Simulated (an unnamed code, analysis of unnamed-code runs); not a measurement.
# Local vibrational mode of the Li vacancy with H in LiTaO3 (PBE), part 2 of 2

Subject: Li vacancy with H in LiTaO3. Wanted: its local vibrational mode, in one set-up (PBE, 80-site cell, PBE lattice, 420 eV, k: the single point 1/4 1/4 1/4, anharmonic cut along the mode). The model is a cell of 80 host atoms with 1 Li taken out and 1 H put in. The frequencies come from force constants among the defect atom and its neighbours, with the masses of the isotopes named.

unnamed code; PBE, 80-site cell, PBE lattice, 420 eV, k: the single point 1/4 1/4 1/4, anharmonic cut along the mode.

So far. Step 2 (Relaxation, charge 0): Neighbours of the added atoms: H80: O37 0.98, O56 2.57, Ta13 2.63 Å.

### Step 3. Local vibrational modes

A local mode lives on the defect and the atoms next to it, so only the sites listed in the input are displaced, which costs far fewer SCF runs than the whole cell would.

This step: plane-wave PAW DFT, PBE; finite-displacement force constants among the atoms nearest to a defect, the others at rest.

The input, modes/input.yaml:

```yaml
crystal:
  lattice:
    - [5.19154989, 2.99734269, 9.28150887]
    - [-5.19154989, 2.99734269, 9.28150887]
    - [0.0, -5.99468548, 9.28150883]
  atoms:
    - { symbol: Li, position: [0.351825362, 0.355261089, 0.37006156] }
    - { symbol: Li, position: [0.11334534, 0.106631909, 0.104229379] }
    - { symbol: Ta, position: [0.499678472, 0.500178576, 0.500720966] }
[... 30 atom lines left out ...]
    - { symbol: Ta, position: [0.244785278, 0.753715953, 0.744987419] }
[... 2 atom lines left out ...]
    - { symbol: O, position: [0.449564172, 0.636586815, 0.811594285] }
[... 1 atom line left out ...]
    - { symbol: O, position: [0.379416836, 0.693108989, 0.567512941] }
[... 14 atom lines left out ...]
    - { symbol: Ta, position: [0.746251423, 0.253842245, 0.747391675] }
[... 1 atom line left out ...]
    - { symbol: O, position: [0.824274433, 0.432461089, 0.641677119] }
[... 3 atom lines left out ...]
    - { symbol: O, position: [0.565245286, 0.382515117, 0.692699913] }
[... 3 atom lines left out ...]
    - { symbol: Ta, position: [0.746664712, 0.746160709, 0.255167276] }
    - { symbol: O, position: [0.639039265, 0.826616553, 0.432305096] }
[... 1 atom line left out ...]
    - { symbol: O, position: [0.939308381, 0.636129991, 0.319654655] }
    - { symbol: O, position: [0.691421146, 0.565766873, 0.381855569] }
[... 11 atom lines left out ...]
    - { symbol: H, position: [0.54406048, 0.627527084, 0.718603509] }
basis:
  ecutwfc: 420
  xc_grid: 2
hamiltonian:
  xc: pbe
kpoints:
  mp_grid: { grid: [1, 1, 1], shift: [0.25, 0.25, 0.25] }
scf:
  occupations: { method: fermi_dirac, width: 0.01 }
  max_iter: 120
output: {}
checkpoint:
  read: "../relax.run"
phonons:
  supercell: [1, 1, 1]
  displaced_sites: [12, 36, 55, 64, 79]
```

Launch:

```sh
$ dft run input.yaml --threads 2 --pin off --max-ram 4710MiB --backend cpu --events-out ev --progress --plain --runs-dir out
```

Numbers of over 12 decimals in the logs are rounded to 6 here.

What it wrote:

```text
[...]
Crystal: 80 atoms, lattice volume = 866.569 Å³
Basis set: ecut = 420 eV, 16993 PW (Γ), exchange–correlation on 150×150×150 points (8 copies of the dense FFT grid, shifted against one another)
Bands: 351, of which v1, the nominal top of the filled ones, is band 271 counted from 1 (270 counted from 0)
Symmetry: 1 space group operations
k-points: 1
[...]
iter 1 solved again at ethr=4.88e-12 eV; its pass at ethr=3.10e-3 eV (dr2=2.64e-8 eV) is discarded
[...]
SCF iter   5: F=-189334.917695 eV  HF=-189334.917695 eV  |F-HF|=8.73e-11  |Δ(HF+E_count)|=  2.91e-11  Δρ=6.01e-8  dr2=2.43e-11  ethr=1.00e-12  ⟨swp⟩=4.0  Hψ=1071  notcnv=0
SCF 1 converged in 5 iterations: F = -189334.917695 eV  dr2 = 2.43e-11
[...]
SCF 2 converged in 9 iterations: F = -189334.917623 eV  dr2 = 3.65e-12
[...]
symmetry images taken by strict's conditions (phonons.symmetry_images: auto; settled by no image being taken that strict refuses)
  force constants formed among 5 of 80 sites (Ta 12, O 36, O 55, O 64, H 79); the other 75 at rest. The modes move the named sites alone.
  the frequencies, the zero-point energy and the sums are of the block with the acoustic sum rule laid on its rows. Row sums over every site: 1.4e-4 eV/Å² at the most
  transpose residual: 4.4e-4 eV/Å²
  largest component of a force at the reference: 3.7e-3 eV/Å on a named site, 3.2e-3 eV/Å on a site at rest
  frequencies among the named sites at Γ of the cell (cm⁻¹): 189.29 208.18 219.35 244.22 294.81 299.92 339.32 357.06 361.59 490.73 503.27 698.47 702.79 950.82 3590.69
  unstable modes among the named sites: 0
  frequencies as built, with no sum rule (cm⁻¹): 189.29 208.18 219.35 244.22 294.81 299.92 339.32 357.06 361.59 490.72 503.25 698.47 702.78 950.79 3590.69
  zero-point energy: 0.585856 eV/cell   skipped modes (ω ≤ 0): 0
  not written: the harmonic force-constant file, the file of eigenvectors (these modes' are written with the force constants), the density of states and the dispersion, which are of every site
[key lines of the parts left out:]
SCF converged after 5 iterations
Free energy (F): -189334.917695 eV
Fermi energy:    9.278783 eV
```

Wall time 18 min (2 threads of Arm Neoverse V1, shared host); peak memory 1.9 GiB.

Numbers from this step:

| Quantity | Value |
| --- | --- |
| free energy | -189334.9177 eV |

The modes with the largest weight on the probed atoms (the light atom of a pair), for the masses of each isotope. Modes of the displaced atoms (local only where they lie over the host's phonons):

```
isotopes  mode (cm⁻¹)  share of the defect atoms
       H         3591                      0.942
       H        950.9                      0.923
       H        503.3                       0.85
       D         2613                      0.889
       D        710.7                      0.569
       D        389.6                      0.561
```

### Step 4. Point 1 along the mode

A light atom samples the curved part of its well, so the energy is mapped along the mode and the one-dimensional Schrödinger equation solved on it.

This step: plane-wave PAW DFT, PBE; single point of a defect supercell.

The input, cut0/input.yaml:

```yaml
crystal:
  lattice:
    - [5.19154989, 2.99734269, 9.28150887]
    - [-5.19154989, 2.99734269, 9.28150887]
    - [0.0, -5.99468548, 9.28150883]
  atoms:
    - { symbol: Li, position: [0.351825362, 0.355261089, 0.37006156] }
    - { symbol: Li, position: [0.11334534, 0.106631909, 0.104229379] }
    - { symbol: Ta, position: [0.499678472, 0.500178576, 0.500720966] }
[... 30 atom lines left out ...]
    - { symbol: Ta, position: [0.244785278, 0.753715953, 0.744987419] }
[... 2 atom lines left out ...]
    - { symbol: O, position: [0.451250526, 0.636431796, 0.809931437] }
[... 1 atom line left out ...]
    - { symbol: O, position: [0.379416836, 0.693108989, 0.567512941] }
[... 14 atom lines left out ...]
    - { symbol: Ta, position: [0.746251423, 0.253842245, 0.747391675] }
[... 1 atom line left out ...]
    - { symbol: O, position: [0.824253431, 0.432477, 0.641680528] }
[... 3 atom lines left out ...]
    - { symbol: O, position: [0.565245286, 0.382515117, 0.692699913] }
[... 3 atom lines left out ...]
    - { symbol: Ta, position: [0.746664712, 0.746160709, 0.255167276] }
    - { symbol: O, position: [0.639044316, 0.826597817, 0.432315868] }
[... 1 atom line left out ...]
    - { symbol: O, position: [0.939308381, 0.636129991, 0.319654655] }
    - { symbol: O, position: [0.691421146, 0.565766873, 0.381855569] }
[... 11 atom lines left out ...]
    - { symbol: H, position: [0.516937514, 0.629982365, 0.745402564] }
basis:
  ecutwfc: 420
  xc_grid: 2
hamiltonian:
  xc: pbe
kpoints:
  mp_grid: { grid: [1, 1, 1], shift: [0.25, 0.25, 0.25] }
scf:
  occupations: { method: fermi_dirac, width: 0.01 }
  max_iter: 120
output:
  forces: true
checkpoint:
  read: "../relax.run"
```

What it wrote:

```text
[...]
Warning: checkpoint.read: the run can stay near the saved state's solution: 5 site(s) moved relative to the saved geometry (max |Δs| = 2.712e-2 fractional); [...]
[...]
Crystal: 80 atoms, lattice volume = 866.569 Å³
Basis set: ecut = 420 eV, 16993 PW (Γ), exchange–correlation on 150×150×150 points (8 copies of the dense FFT grid, shifted against one another)
Bands: 351, of which v1, the nominal top of the filled ones, is band 271 counted from 1 (270 counted from 0)
Symmetry: 1 space group operations
[...]
k-points: 1
[...]
SCF iter   4: F=—  HF=-189330.426321 eV  |F-HF|=—  |Δ(HF+E_count)|=   4.10e-3  Δρ=3.76e-4  dr2=1.02e-3  ethr=3.37e-6  ⟨swp⟩=3.0  Hψ=471  notcnv=0  defer=24
automatic band count: iteration 4 solves 314 bands in place of 351: the levels show a gap, and the empty bands left out lie too high to hold charge; the band table lists the bands solved (type scf.n_extra_bands for more)
[...]
Internal energy: -189330.426642 eV  (E = F + TS)
E sigma→0 (E₀):  -189330.426642 eV
Fermi energy:    9.271082 eV
[...]
--- Forces (eV/Å), atoms counted from 1 ---
  atom   1  Li    -0.00018787    -0.00837304     0.00072566
  atom   2  Li     0.00053085     0.00040404     0.00014103
  [... 31 atoms left out ...]
  atom  34  Ta    -0.15992847    -0.01834353    -0.08532804
  [... 1 atom left out ...]
  atom  36  O      0.02090390    -0.05686433    -0.02069767
  atom  37  O    -24.50314151   -37.04620339     3.19082885
  [... 1 atom left out ...]
  atom  39  O     -0.01958380    -0.04437301     0.05025978
  [... 15 atoms left out ...]
  atom  55  O     -0.08024971    -0.00623986     0.02753759
  atom  56  O      0.10357817     0.02296368     0.00946122
  [... 3 atoms left out ...]
  atom  60  O     -0.00431073    -0.01623480    -0.00873936
  [... 4 atoms left out ...]
  atom  65  O     -0.06703719     0.06091649     0.01510998
  [... 2 atoms left out ...]
  atom  68  O     -0.00334025     0.00546718    -0.02237642
  [... 11 atoms left out ...]
  atom  80  H     24.58050955    37.17885246    -3.20318584
  max |Σ_I F_I| component: 5.99e-5 eV/Å
[key lines of the parts left out:]
SCF converged after 10 iterations
Free energy (F): -189330.426642 eV
```

Elapsed: 42 s, on 2 threads; peak memory 1.8 GiB.

This step gave:

- free energy: -189330.4266 eV

The series, run alike:

```
                   run    outcome  energy less the first (eV)  moment (μB)  time
point 1 along the mode  converged                      0.0000         0.00  42 s
point 2 along the mode  converged                     -2.6000         0.00  38 s
point 3 along the mode  converged                     -3.7666         0.00  38 s
point 4 along the mode  converged                     -4.3414         0.00  38 s
point 5 along the mode  converged                     -4.3854         0.00  38 s
point 6 along the mode  converged                     -4.1318         0.00  37 s
point 7 along the mode  converged                     -3.8240         0.00  36 s
point 8 along the mode  converged                     -3.4367         0.00  37 s
point 9 along the mode  converged                     -3.0446         0.00  40 s
```

### Step 5. Anharmonic fundamental

Analysis of the runs above: one-dimensional Schroedinger equation on a polynomial through PBE energies along the local mode.

It gives:

```
stretch          : 3420 cm⁻¹
stretch harmonic : 3591 cm⁻¹
```

The energy by normal coordinate:

```
normal coordinate (amu½ Å)  energy (eV)
                    -0.291         4.49
                    -0.213         1.89
                    -0.145        0.724
                    -0.073        0.150
                     0.000            0
                     0.073        0.106
                     0.145        0.359
                     0.213        0.667
                     0.291         1.05
                     0.368         1.45
```

### Step 6. Outcome

```yaml
distance_from_the_defect_atom_to_its_nearest_neighbour: 0.978 Å
o_h_stretch_1h: 3420 cm⁻¹
time_of_the_whole_chain: 30 min on 2 threads
```

**Reading.** O-H stretch, 1H: computed 3420 cm⁻¹, measured 3475 cm⁻¹; 55 cm⁻¹ (2 %) below the measurement. The anharmonic cut moves the O-H stretch, 1H from 3591 to 3420 cm⁻¹; a straight cut leaves out the coupling to the other modes. Only the named neighbours move, so modes near the host's band are approximate.

[Logs are printed without paths, hosts, clocks, repeated set-up lines and the standing remarks that a program may print on its own settings, such as how far it seeks lower states.]

[Hosts, paths, dates, database ids (printed as entryN), source tags and the programs' standing remarks are cut or masked in the printed files.]

[For some hosts the program warned that the k-mesh of the response run may be too coarse for force constants and the static dielectric constant; such warnings are not shown here.]
